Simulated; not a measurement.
## Mg (P6_3/mmc, 2 atoms in the cell): phonons and vibrational spectra

How does Mg (P6_3/mmc, 2 atoms in the cell) vibrate, and is this structure a minimum?

Program: an electronic-structure code. Level of theory: DFT PBEsol, scalar-relativistic, plane waves, PAW; PAW set soft_1. Results are calculated unless marked as measured.

Most raw output is cut from this account.

## 1. Starting point

The structure is hexagonal, space group P6_3/mmc (No. 194). The conventional cell has a = 3.209 Å, b = 3.209 Å, c = 5.210 Å, α = 90.00°, β = 90.00°, γ = 120.00°. Nearest to Mg lie 12 Mg at 3.20 to 3.21 Å.

Structure file:

```cif
data_structure
_symmetry_space_group_name_H-M 'P 1'
_symmetry_Int_Tables_number 1
_cell_length_a 3.2093
_cell_length_b 3.2093
_cell_length_c 5.2103
_cell_angle_alpha 90.000
_cell_angle_beta 90.000
_cell_angle_gamma 120.000
_cell_volume 46.47
loop_
_atom_site_label
_atom_site_type_symbol
_atom_site_fract_x
_atom_site_fract_y
_atom_site_fract_z
_atom_site_occupancy
Mg1 Mg 0.33333 0.66667 0.25000 1
Mg2 Mg 0.66667 0.33333 0.75000 1
```

## 2. Bringing the structure to rest

Harmonic phonons are second derivatives at a point where the forces vanish, and they are wanted at zero stress, so atoms and cell are relaxed first.

The input, input.yaml:

```yaml
crystal:
  lattice:
    - [3.2093, 0.0, 0.0]
    - [-1.60465, 2.7793353284, 0.0]
    - [0.0, 0.0, 5.2103]
  atoms:
    - { symbol: Mg, position: [0.3333333333, 0.6666666667, 0.25] }
    - { symbol: Mg, position: [0.6666666667, 0.3333333333, 0.75] }
kpoints:
  mp_grid: { grid: [18, 18, 10] }
hamiltonian:
  xc: pbesol
  pseudopotentials: { kind: paw, paw: { folder: soft_1 }, xc_functional: pbe }
scf:
  occupations: { method: gaussian, width: 0.1 }
output:
  forces: true
  stress: true
  eigenvalues: true
relax:
  adjacent_minimum: "off"
  f_tol: 0.005
  max_steps: 80
  cell: { stress_tol: 0.05 }
```

Launch:

```sh
dft run input.yaml --threads 8 --pin off --max-ram 15360MiB --backend cpu --events-out ev --progress --plain --runs-dir out
```

It took 3.6 s on 8 threads of Arm Neoverse V1, shared host; peak memory 0.45 GiB; 25 s of CPU time.

Relaxation path:

| step | energy less that of the first step (eV) | largest force component (eV/Å) | pressure (GPa) | volume (Å³) |
| --- | --- | --- | --- | --- |
| 1 | 0.0000 | 0.0000 | -1.13 | 46.47 |
| 2 | -0.0052 | 0.0000 | -0.24 | 45.29 |
| 3 | -0.0054 | 0.0000 | 0.01 | 44.98 |
| 4* | -0.0054 | 0.0000 | 0.01 | 44.98 |

Relaxation steps marked * repeat the geometry before them on a plane-wave basis chosen anew for their cell, so energy and pressure can jump there.

Forces are held to the 24 operations that the run works with; a distortion that breaks them can't arise in this run.

```csv
"conventional cell, symmetrised",before,after,change
a (Å),3.209,3.178,-1.0 %
b (Å),3.209,3.178,-1.0 %
c (Å),5.210,5.144,-1.3 %
volume (Å³/atom),23.24,22.49,-3.2 %
```

Final coordinates:

```xyz
2
Lattice="3.1777 0.0000 0.0000 -1.5888 2.7520 0.0000 0.0000 0.0000 5.1437" Properties=species:S:1:pos:R:3 pbc="T T T"
Mg    0.0000    1.8346    1.2859
Mg    1.5888    0.9173    3.8578
```

This step gave:

```
pressure          : 0.01485 GPa
volume per atom   : 22.49 Å³
gap on the k-mesh : 0 eV
```

In this step the volume went from 23.24 to 22.49 Å³/atom.

## 3. Relaxing to small forces for the phonons

Phonons need a cell at rest on their own settings, so the relaxation is repeated with tight tolerances on forces and stress, using the mesh and the filling of the phonon run that follows.

input.yaml, the sections that differ from step 2:

```yaml
crystal:
  lattice:
    - [3.1776829491, 0.0, 0.0]
    - [-1.5888414745, 2.7519541591, 0.0]
    - [0.0, 0.0, 5.1436825348]
  atoms:
    - { symbol: Mg, position: [0.3333333333, 0.6666666667, 0.25] }
    - { symbol: Mg, position: [0.6666666667, 0.3333333333, 0.75] }
scf:
  occupations: { method: methfessel_paxton, width: 0.2 }
relax:
  adjacent_minimum: "off"
  f_tol: 0.001
  max_steps: 60
  cell: { stress_tol: 0.01 }
# kpoints, hamiltonian, output: as in step 2
```

The job ended after 3.6 s (8 threads; peak memory 0.45 GiB; 25 s of CPU time).

Little changed from the start: no atom moved by 0.005 Å and no cell edge by 0.1 %.

This step gave:

* pressure: 0.003512 GPa
* volume per atom: 22.50 Å³

The forces vanish by symmetry and the pressure is 0.004 GPa, within the tolerances set. The cell now holds 22.50 Å³/atom.

## 4. Modes at Γ

The zone centre comes first: it holds the modes that light can see, as far as symmetry allows. No field response is asked, since the mesh shows no gap.

input.yaml, the sections that differ from step 3:

```yaml
crystal:
  lattice:
    - [3.1792723024, 0.0, 0.0]
    - [-1.5896361512, 2.7533305795, 0.0]
    - [0.0, 0.0, 5.1396623447]
  atoms:
    - { symbol: Mg, position: [0.3333333333, 0.6666666667, 0.25] }
    - { symbol: Mg, position: [0.6666666667, 0.3333333333, 0.75] }
output:
  eigenvalues: true
phonons:
  method: dfpt
# kpoints, hamiltonian, scf: as in step 3
# relax: removed
```

Elapsed: 10 s, on 8 threads; peak memory 1 GiB; 71 s of CPU time.

This step gave:

- sum-rule residual before enforcement: 7.64e-5 eV/Å²
- point group: 6/mmm
- highest optical mode at the zone centre (no LO-TO term): 254.7 cm⁻¹
- lowest optical zone-centre mode: 128.3 cm⁻¹

Patterns of degenerate modes are one choice out of their space. Modes at Γ:

```
mode  frequency (cm⁻¹)  symmetry
   1               0.0  acoustic
   2               0.0  acoustic
   3               0.0  acoustic
   4             128.3       E2g
   5             128.3       E2g
   6             254.7       B1g
```

Displacements in mode 4 (128.3 cm⁻¹), the largest set to 1:
```
Mg1  0.00  1.00  0.00
Mg2  0.00 -1.00  0.00
```

Displacements in mode 6 (254.7 cm⁻¹), the largest set to 1:
```
Mg1  0.00  0.00  1.00
Mg2  0.00  0.00 -1.00
```

Before it was imposed, the acoustic sum rule was missed by 7.6e-5 eV/Å². Small misses are needed for a sound result but don't prove that mesh and cutoff are converged. The lowest optical mode is real, 128 cm⁻¹.

## 5. The dispersion

Stability and thermal properties need the whole zone. Linear response on a 3×3×2 q mesh gives force constants as far as a supercell of that size would.

input.yaml, as its differences from that of step 4:

```diff
@@ -19 +19,9 @@
   method: dfpt
+  qmesh: [3, 3, 2]
+  temperatures: { t_max: 1000, t_step: 50 }
+  qpath:
+    path:
+      - [[0.0, 0.0, 0.0], [0.5, 0.0, 0.0], [0.33333333, 0.33333333, 0.0], [0.0, 0.0, 0.0], [0.0, 0.0, 0.5], [0.5, 0.0, 0.5], [0.33333333, 0.33333333, 0.5], [0.0, 0.0, 0.5]]
+      - [[0.5, 0.0, 0.5], [0.5, 0.0, 0.0]]
+      - [[0.33333333, 0.33333333, 0.5], [0.33333333, 0.33333333, 0.0]]
+    npoints: 10
```

The job ended after 64 s (8 threads; peak memory 1.5 GiB; 8.1 min of CPU time).

Numbers from this step:

| Item | Value |
| --- | --- |
| sum-rule residual before enforcement | 7.82e-5 eV/Å² |
| lowest frequency on the path | 0 cm⁻¹ |
| highest frequency on the path or at a solved wavevector | 254.7 cm⁻¹ |
| mean frequency | 172.4 cm⁻¹ |
| Debye temperature (second moment) | 332 K |
| logarithmic mean frequency | 165 cm⁻¹ |
| lowest mode on the q mesh (acoustic modes at Γ apart) | 95.86 cm⁻¹ |
| zero-point energy per atom | 32.06 meV |
| heat capacity at 300 K | 23.48 J/(mol atoms K) |
| vibrational entropy at 300 K | 31.52 J/(mol atoms K) |

Frequencies (cm⁻¹) solved at each irreducible wavevector; negative means imaginary. Frequencies by wavevector, by row:

```
q in reciprocal lattice units  star  mode 1  mode 2  mode 3  mode 4  mode 5  mode 6
                        0 0 0     1       0       0       0   128.3   128.3   254.7
                     0 0 -0.5     1    95.9    95.9    95.9    95.9   182.2   182.2
                   0 0.3333 0     6   107.5   113.2   174.5   196.3   218.1     225
                0 0.3333 -0.5     6   142.7   142.7   155.2   155.2   229.6   229.6
              0.3333 0.3333 0     2   172.6   172.6   191.4   197.9   197.9   230.4
           0.3333 0.3333 -0.5     2   139.5   139.5   211.4   211.4   234.6   234.6
```

Interpolated from a 3×3×2 q mesh. Phonon branches along the path, in cm⁻¹:

```csv
point,branch 1,branch 2,branch 3,branch 4,branch 5,branch 6
Γ,0,0,0,128,128,255
halfway,90,91,161,161,194,237
M,120,139,187,207,227,238
halfway,148,149,194,197,218,234
K,173,173,191,198,198,230
halfway,101,117,152,190,200,231
Γ,0,0,0,128,128,255
halfway,54,54,99,121,121,236
A,96,96,96,96,182,182
halfway,129,129,147,147,209,209
L,155,155,160,160,250,250
halfway,142,142,188,188,245,245
H,140,140,211,211,235,235
halfway,134,134,159,159,216,216
A,96,96,96,96,182,182
jump to L,155,155,160,160,250,250
halfway,131,143,178,187,237,249
M,120,139,187,207,227,238
jump to H,140,140,211,211,235,235
halfway,151,151,197,221,221,225
K,173,173,191,198,198,230
```

The phonon density of states has structure finer than the step of the table below, so its rows give means over 5 cm⁻¹, whole bins alone (the curve runs from 1 to 255 cm⁻¹). Peaks (cm⁻¹: height): 139.0: 0.0611, 187.0: 0.0445, 201.0: 0.0423, 233.0: 0.0707.

Tetrahedra on a 24×24×12 mesh, mean over bins of 2 cm-1. Interpolated from a 3×3×2 q mesh. Table of phonon density of states by wavenumber; means over each step:

| wavenumber (cm⁻¹) | phonon density of states (1/cm⁻¹/cell) |
| --- | --- |
| 5 | 1.1e-5 |
| 10 | 5.0e-5 |
| 15 | 1.1e-4 |
| 20 | 2.6e-4 |
| 25 | 4.4e-4 |
| 30 | 6.6e-4 |
| 35 | 9.7e-4 |
| 40 | 0.00131 |
| 45 | 0.00169 |
| 50 | 0.00214 |
| 55 | 0.00266 |
| 60 | 0.00326 |
| 65 | 0.00397 |
| 70 | 0.00478 |
| 75 | 0.00571 |
| 80 | 0.00678 |
| 85 | 0.00807 |
| 90 | 0.00958 |
| 95 | 0.0114 |
| 100 | 0.0135 |
| 105 | 0.0161 |
| 110 | 0.0195 |
| 115 | 0.0239 |
| 120 | 0.0302 |
| 125 | 0.0375 |
| 130 | 0.0464 |
| 135 | 0.0550 |
| 140 | 0.0568 |
| 145 | 0.0478 |
| 150 | 0.0430 |
| 155 | 0.0374 |
| 160 | 0.0356 |
| 165 | 0.0371 |
| 170 | 0.0381 |
| 175 | 0.0400 |
| 180 | 0.0419 |
| 185 | 0.0436 |
| 190 | 0.0343 |
| 195 | 0.0327 |
| 200 | 0.0389 |
| 205 | 0.0326 |
| 210 | 0.0253 |
| 215 | 0.0272 |
| 220 | 0.0295 |
| 225 | 0.0381 |
| 230 | 0.0615 |
| 235 | 0.0651 |
| 240 | 0.0465 |
| 245 | 0.0280 |
| 250 | 0.0121 |

Second derivatives of the energy by pair, one row for each kind of neighbour of each atom listed. Each entry sums the pair over the periodic images of the supercell that the q mesh stands for, and in a polar crystal it holds the long-range dipole part too. Force constants by pair, by row:

```csv
atom,neighbour,distance (Å),third of the trace (eV/Å²),along the pair's line (eV/Å²)
Mg1,itself,0,2.854,–
Mg1,Mg,3.158,-0.2417,-0.7472
Mg1,Mg,3.179,-0.2194,-0.664
Mg1,Mg,4.481,0.0113,0.0231
Mg1,Mg,5.14,-0.036,-0.1169
Mg1,Mg,5.494,-0.0126,-0.0169
Mg1,Mg,5.507,-0.0202,-0.0243
Mg1,Mg,6.044,0.0045,0.0147
Mg2,itself,0,2.854,–
Mg2,Mg,3.158,-0.2417,-0.7472
Mg2,Mg,3.179,-0.2194,-0.664
Mg2,Mg,4.481,0.0113,0.0231
Mg2,Mg,5.14,-0.036,-0.1169
Mg2,Mg,5.494,-0.0126,-0.0169
Mg2,Mg,5.507,-0.0202,-0.0243
Mg2,Mg,6.044,0.0045,0.0147
```

Harmonic thermodynamic functions per atom, from the density of states. Interpolated from a 3×3×2 q mesh. Thermodynamic functions, by row:

```csv
T (K),F_vib (meV/atom),S (J/mol-atom/K),C_V (J/mol-atom/K)
0,32.06,0,0
50,31.82,1.944,5.497
100,29.04,9.109,15.31
200,12.36,22.3,21.83
300,-15.8,31.52,23.48
400,-52.18,38.38,24.11
500,-94.86,43.79,24.4
600,-142.6,48.26,24.56
700,-194.7,52.05,24.66
800,-250.3,55.35,24.73
900,-309.2,58.27,24.77
1000,-371,60.88,24.8
```

Harmonic mean-square displacement, third of the trace. Interpolated from a 3×3×2 q mesh. Mean square displacements, by row:

```
T (K)  Mg1 U_eq (Å²)  Mg2 U_eq (Å²)
    0        0.00445        0.00445
  100        0.00622        0.00622
  300        0.01467        0.01467
  600        0.02852        0.02852
```

Symmetry leaves 6 wavevectors to solve. The lowest mode among them, the acoustic zeros apart, lies at q = (0, 0, -0.5) and is real, 95.9 cm⁻¹.

## 6. Summary of results

```json
{
  "space group after relaxation (within 0.01 Å)": "P6_3/mmc",
  "volume per atom": "22.5 Å³",
  "electronic character": "no gap on this mesh",
  "highest optical mode at the zone centre (no LO-TO term)": "255 cm⁻¹",
  "lowest optical zone-centre mode": "128 cm⁻¹",
  "lowest mode on the q mesh (acoustic modes at Γ apart)": "95.9 cm⁻¹",
  "highest frequency on the path or at a solved wavevector": "255 cm⁻¹",
  "zero-point energy per atom": "32.1 meV",
  "heat capacity at 300 K": "23.5 J/(mol atoms K)",
  "vibrational entropy at 300 K": "31.5 J/(mol atoms K)",
  "Debye temperature (second moment)": "332 K",
  "imaginary modes on the 3×3×2 q mesh": "none"
}
```

What this shows: The structure is a minimum as far as tested: no mode is imaginary at the 6 irreducible wavevectors of the 3×3×2 mesh, and the softest away from the acoustic zeros lies at 96 cm⁻¹. The optical modes at Γ span 128 to 255 cm⁻¹. With no gap, or one that is small against the smearing, the frequencies hang on the k mesh and the smearing, most of all near Kohn anomalies. The PAW files were made for PBE and serve the other functionals too. These are harmonic frequencies at zero temperature: anharmonic shifts, linewidths and thermal expansion are left out.

[Logs are printed without paths, hosts, clocks, repeated set-up lines and the standing remarks that a program may print on its own settings, such as how far it seeks lower states.]

[Hosts, paths, dates, database ids (printed as entryN), source tags and the programs' standing remarks are cut or masked in the printed files.]
